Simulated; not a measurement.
# LiTaO3 (R3c): the gap up the ladder of methods, part 2 of 2

What gap does each level of theory give for LiTaO3 (R3c), and in what time?

Density functionals, hybrids and G0W0, plane waves, PAW. Known limits of the many-body steps: finite bands, screening cutoff and k mesh; no spin-orbit coupling in G0W0.

So far. Step 5 (PBE0 on the 4×4×4 mesh): Over mesh and listed points the gap is 6.174 eV, from k = (-0.150, -0.150, -0.150) to k = Γ. The least direct gap found is 6.194 eV, at k = Γ. On the 4×4×4 mesh alone the same run gives 6.194 eV, so that mesh misses an edge of PBE0: 6.194 − 6.174 = +0.020 eV. PBE0 against HSE06: 6.174 − 5.414 = +0.760 eV, with the same mesh, files and cutoff, and both edges at the same k points.

In doubt: masses and optical values from hybrid runs of this build are listed as unsure (steps 7, 8), which bears on the screening that GW takes from such a start.

### Step 7. G0W0@HSE06, 4×4×4 mesh, 579 empty bands, screening to 180 eV

This step: G0W0 on HSE06, plane waves, PAW.

input.yaml reads:

```yaml
crystal:
  lattice:
    - [2.577, 1.4878316437, 4.5943333333]
    - [-2.577, 1.4878316437, 4.5943333333]
    - [0.0, -2.9756632874, 4.5943333333]
  atoms:
    - { symbol: Li, position: [0.2808, 0.2808, 0.2808] }
    - { symbol: Li, position: [0.7808, 0.7808, 0.7808] }
    - { symbol: Ta, position: [0.0009, 0.0009, 0.0009] }
    - { symbol: Ta, position: [0.5009, 0.5009, 0.5009] }
    - { symbol: O, position: [0.11927, 0.3637, 0.72643] }
    - { symbol: O, position: [0.72643, 0.11927, 0.3637] }
    - { symbol: O, position: [0.3637, 0.72643, 0.11927] }
    - { symbol: O, position: [0.22643, 0.8637, 0.61927] }
    - { symbol: O, position: [0.8637, 0.61927, 0.22643] }
    - { symbol: O, position: [0.61927, 0.22643, 0.8637] }
kpoints:
  mp_grid: { grid: [4, 4, 4] }
hamiltonian:
  xc: hse06
scf:
  occupations: { method: fixed }
gw:
  n_empty_bands: 579
  ecut_chi: 180.0
  qp_bands: [v3, c3]
  qp_kpoints: band_edges
  screening: { model: contour_deformation }
```

On the command line:

```console
> dft run input.yaml --threads 3 --pin off --max-ram 92160MiB --backend cuda --events-out ev --progress --plain --runs-dir out --devices 1 --max-vram 13GiB  # rebuilt from the run's record
```

Numbers of over 12 decimals in the logs are rounded to 6 here.

The log of the run:

```text
GPUs: using 1 of 1 available (devices: 1).
[...]
GPU FFT provider: cuFFT
GPU libraries: cuBLAS 13.8.2, cuFFT 12.4.0, cuSOLVER 12.3.4
Crystal: 10 atoms, lattice volume = 105.692 Å³
Basis set: ecut = 420 eV, 2079 PW (Γ)
Bands: 44, of which v1, the nominal top of the filled ones, is band 34 counted from 1 (33 counted from 0)
Symmetry: 6 space group operations
[...]
k-points: 13 of 64 (time reversal used)
[...]
1    32      6.1979   -25.9264     3.9770   -21.8069  0.7806     6.0552     6.0555  root
     1    33      6.3775   -25.7404     4.0151   -21.5986  0.7780     6.2507     6.2509  root
[...]
12    34      6.2519   -25.7993     4.0209   -21.6449  0.7782     6.1181     6.1183  root
    12    35     13.4647   -13.4671    -4.7632   -18.7553  0.8134    13.9923    13.9897  root
    12    36     13.4647   -13.4671    -4.7632   -18.7553  0.8134    13.9923    13.9897  root
    12    37     13.7784   -14.6178    -4.8011   -20.0180  0.8051    14.3811    14.3775  root
[key lines of the parts left out:]
Free energy (F): -23691.021076 eV
Fermi energy:    6.559891 eV
```

Elapsed: 96 s, on 1 × NVIDIA H100 80GB HBM3 (shared by 6 runs) with 3 threads of AMD EPYC 7R13 (Zen 3), shared host; peak memory 2.6 GiB.

This step gave:

| Quantity | Value |
| --- | --- |
| bands summed | 613 |
| RPA ε∞ on this mesh (eigenvalues) | 3.791, 3.791, 3.813 |
| plane waves in the screening matrix | 563 |
| G0W0 gap over the corrected points | 6.055 eV |
| k of the valence top | 0, 0, 0 |
| k of the conduction bottom | 0, 0, 0 |
| starting gap on the mesh | 5.434 eV |
| Z at the valence top | 0.7806 |
| Z at the conduction bottom | 0.8270 |
| least direct G0W0 gap over the corrected points | 6.055 eV |

Over all 13 irreducible mesh points the G0W0 gap is 6.055 eV, direct, at k = Γ. The HSE06 gap of this run on the mesh is 5.434 eV. The two states that bound the G0W0 gap lie that far apart at the start, so the correction of the gap is 6.055 − 5.434 = +0.621 eV. G0W0@HSE06 against G0W0@LDA with 613 bands: 6.055 − 5.534 = +0.521 eV, with the same mesh, files and cutoffs, and both edges at the same k points.

### Step 8. G0W0@PBE0, 4×4×4 mesh, 579 empty bands, screening to 180 eV

This step: G0W0 on PBE0, plane waves, PAW.

input.yaml, as its differences from that of step 7:

```diff
@@ -19,3 +19,3 @@
 hamiltonian:
-  xc: hse06
+  xc: pbe0
 scf:
```

The log of the run:

```text
GPUs: using 1 of 1 available (devices: 1).
[...]
GPU FFT provider: cuFFT
GPU libraries: cuBLAS 13.8.2, cuFFT 12.4.0, cuSOLVER 12.3.4
Crystal: 10 atoms, lattice volume = 105.692 Å³
Basis set: ecut = 420 eV, 2079 PW (Γ)
Bands: 44, of which v1, the nominal top of the filled ones, is band 34 counted from 1 (33 counted from 0)
Symmetry: 6 space group operations
[...]
k-points: 13 of 64 (time reversal used)
[...]
1    32      5.8054   -25.9309     3.8339   -22.2103  0.7925     5.9186     5.9187  root
     1    33      5.9810   -25.7459     3.8716   -22.0072  0.7901     6.1136     6.1138  root
[...]
12    34      5.8579   -25.8037     3.8772   -22.0487  0.7903     5.9800     5.9801  root
    12    35     13.8469   -13.4299    -4.6311   -18.3172  0.8247    14.1036    14.1031  root
    12    36     13.8469   -13.4299    -4.6311   -18.3172  0.8247    14.1036    14.1031  root
    12    37     14.1706   -14.5989    -4.6643   -19.5908  0.8169    14.4992    14.4983  root
[key lines of the parts left out:]
Free energy (F): -23686.857966 eV
Fermi energy:    6.169252 eV
```

The job ended after 2.1 min (1 × NVIDIA H100 80GB HBM3 (shared by 6 runs) with 3 threads; peak memory 2.5 GiB).

Numbers from this step:

* bands summed: 613
* RPA ε∞ on this mesh (eigenvalues): 3.587, 3.587, 3.601
* plane waves in the screening matrix: 563
* G0W0 gap over the corrected points: 6.285 eV
* k of the valence top: 0, 0, 0
* k of the conduction bottom: 0, 0, 0
* starting gap on the mesh: 6.194 eV
* Z at the valence top: 0.7924
* Z at the conduction bottom: 0.8368
* least direct G0W0 gap over the corrected points: 6.285 eV

Over all 13 irreducible mesh points the G0W0 gap is 6.285 eV, direct, at k = Γ. The PBE0 gap of this run on the mesh is 6.194 eV. The two states that bound the G0W0 gap lie that far apart at the start, so the correction of the gap is 6.285 − 6.194 = +0.091 eV. G0W0@PBE0 against G0W0@HSE06 with 613 bands: 6.285 − 6.055 = +0.230 eV, with the same mesh, files and cutoffs, and both edges at the same k points.

### Step 9. Gap and time by level

Each gap is the least one over the points named; times are wall times on shared hosts, not benchmarks. A G0W0 time includes the run's own self-consistent start. Runs with listed points see these and the mesh alone, so an edge that moves elsewhere is missed. Rows marked * are further runs, not shown as steps, whose inputs differ from the G0W0 step on the same start in the columns given; solver thresholds can differ too.

```csv
level,mesh,"files, cutoff","bands summed, screening",points,gap (eV),valence top,conduction bottom,least direct gap (eV),time
LDA,6×6×6,"soft_2 PAW, 420 eV",-,mesh and path,3.775,"(-0.150, -0.150, -0.150)",Γ,3.796,8.1 s
LDA+SOC,6×6×6,"soft_2 PAW, 420 eV",-,mesh and listed points,3.657,"(-0.150, -0.150, -0.150)",Γ,3.682,7 s
HSE06,4×4×4,"soft_2 PAW, 420 eV",-,mesh and listed points,5.414,"(-0.150, -0.150, -0.150)",Γ,5.433,26 s
PBE0,4×4×4,"soft_2 PAW, 420 eV",-,mesh and listed points,6.174,"(-0.150, -0.150, -0.150)",Γ,6.194,27 s
G0W0@LDA*,4×4×4,"soft_2 PAW, 420 eV","129, 54 eV",all 13 irreducible mesh points,5.583,Γ,Γ,5.583,20 s
G0W0@LDA*,4×4×4,"soft_2 PAW, 420 eV","303, 108 eV",all 13 irreducible mesh points,5.462,Γ,Γ,5.462,24 s
G0W0@LDA,4×4×4,"soft_2 PAW, 420 eV","613, 180 eV",all 13 irreducible mesh points,5.534,Γ,Γ,5.534,72 s
G0W0@LDA*,2×2×2,"soft_2 PAW, 420 eV","303, 108 eV",all 4 irreducible mesh points,5.425,Γ,Γ,5.425,5.9 s
G0W0@HSE06,4×4×4,"soft_2 PAW, 420 eV","613, 180 eV",all 13 irreducible mesh points,6.055,Γ,Γ,6.055,96 s
G0W0@PBE0,4×4×4,"soft_2 PAW, 420 eV","613, 180 eV",all 13 irreducible mesh points,6.285,Γ,Γ,6.285,2.1 min
```

### Step 10. What came out

```
LDA, over mesh and path                                          : 3.775 eV
LDA+SOC, over mesh and listed points                             : 3.657 eV
HSE06, over mesh and listed points                               : 5.414 eV
PBE0, over mesh and listed points                                : 6.174 eV
G0W0@LDA (613 bands, 4×4×4), over all 13 irreducible mesh points : 5.534 eV
G0W0@HSE06, over all 13 irreducible mesh points                  : 6.055 eV
G0W0@PBE0, over all 13 irreducible mesh points                   : 6.285 eV
known limits                                                     : finite bands, screening cutoff and k mesh; no spin-orbit coupling in G0W0
```

The rows run from 3.657 eV (LDA+SOC) to 6.285 eV (G0W0@PBE0). They differ in mesh, bands and screening cutoff of G0W0 and the points over which the gap was sought as well as in level, so only pairs that share these are like for like. LDA+SOC against LDA: 3.657 − 3.775 = −0.118 eV, with the same mesh, set of files (read in its fully relativistic form for the spin-orbit run) and cutoff, and both edges at the same k points. The spin-orbit run sees mesh and listed points alone, so its gap is an upper bound: the coupling can move an edge off these points, the more so as this crystal has no centre of inversion, and the change over the zone, its sign included where it is small, is not known. PBE0 against HSE06: 6.174 − 5.414 = +0.760 eV, with the same mesh, files and cutoff, and both edges at the same k points. G0W0@HSE06 against G0W0@LDA with 613 bands: 6.055 − 5.534 = +0.521 eV, with the same mesh, files and cutoffs, and both edges at the same k points. G0W0@PBE0 against G0W0@HSE06 with 613 bands: 6.285 − 6.055 = +0.230 eV, with the same mesh, files and cutoffs, and both edges at the same k points. G0W0@LDA (613 bands, 4×4×4) moves the gap of its own start on the mesh by 5.534 − 3.795 = +1.739 eV, between the same two levels. Over mesh and path, LDA puts the valence top at k = (-0.150, -0.150, -0.150), where no G0W0 correction was computed. The G0W0 gap over the whole zone is therefore not known from this run; at its settings it can only be equal to or under the 5.534 eV found, and no correction is carried over from another point. For the start itself the gap is 3.775 eV over mesh and path and 3.795 eV on the mesh of the G0W0 run, in runs that differ in mesh (6×6×6 and 4×4×4). G0W0@HSE06 moves the gap of its own start on the mesh by 6.055 − 5.434 = +0.621 eV, between the same two levels. Over mesh and listed points, HSE06 puts the valence top at k = (-0.150, -0.150, -0.150), where no G0W0 correction was computed. The G0W0 gap over the whole zone is therefore not known from this run; at its settings it can only be equal to or under the 6.055 eV found, and no correction is carried over from another point. For the start itself the gap is 5.414 eV over mesh and listed points and 5.434 eV on the mesh of the G0W0 run. G0W0@PBE0 moves the gap of its own start on the mesh by 6.285 − 6.194 = +0.091 eV, between the same two levels. Over mesh and listed points, PBE0 puts the valence top at k = (-0.150, -0.150, -0.150), where no G0W0 correction was computed. The G0W0 gap over the whole zone is therefore not known from this run; at its settings it can only be equal to or under the 6.285 eV found, and no correction is carried over from another point. For the start itself the gap is 6.174 eV over mesh and listed points and 6.194 eV on the mesh of the G0W0 run. What spin-orbit coupling does to the G0W0 levels was not computed, so no sum with the G0W0 gap is formed. For G0W0@LDA: from 129 bands and 54 eV to 613 bands and 180 eV the gap moves by 5.534 − 5.583 = −0.049 eV (rung by rung 5.583, 5.462, 5.534 eV); bands and screening cutoff rise together, so their parts are not told apart. The gap turns back along the series (5.583, 5.462, 5.534 eV), so no line is drawn and the limit is not known. The other G0W0 rows are shown at one basis each (613 bands), so their distance from the limit is not known here. With the 2×2×2 mesh in place of the 4×4×4 mesh and all else as in the G0W0@LDA row with 303 bands, the gap differs by 5.425 − 5.462 = −0.037 eV, and that of the start by 3.766 − 3.795 = −0.029 eV. The G0W0 runs are scalar-relativistic. G0W0@LDA runs of this series with other atomic data on the same mesh, not shown as steps, give 5.600 eV (hard PAW, 930 eV, 907 bands, screening to 234 eV); where bands and cutoffs differ too, the part of the files is not isolated.

[Paths, hosts, dates, memory and timing lines, banners, echoed tables and standing remarks are left out of the program output.]

[Logs are printed without paths, hosts, clocks, repeated set-up lines and the standing remarks that a program may print on its own settings, such as how far it seeks lower states.]

[Runs of the session that timed out or met a known fault of the program may be left out.]

[Cells called generated may have been cut or substituted from an entry of the Crystallography Open Database or the Materials Project.]

[Hosts, paths, dates, database ids (printed as entryN), source tags and the programs' standing remarks are cut or masked in the printed files.]

[Where an RPA ε∞ is given, it is that of the G0W0 mesh and is not shown converged in it. Names of k-points follow the symmetry that the program found, which can be lower than the space group named. Band edges on a path are those of the sampled points; other points can move an edge, and change direct to indirect where valleys lie close.]

[Hybrid gaps are those of their k-mesh and are not shown converged in it.]
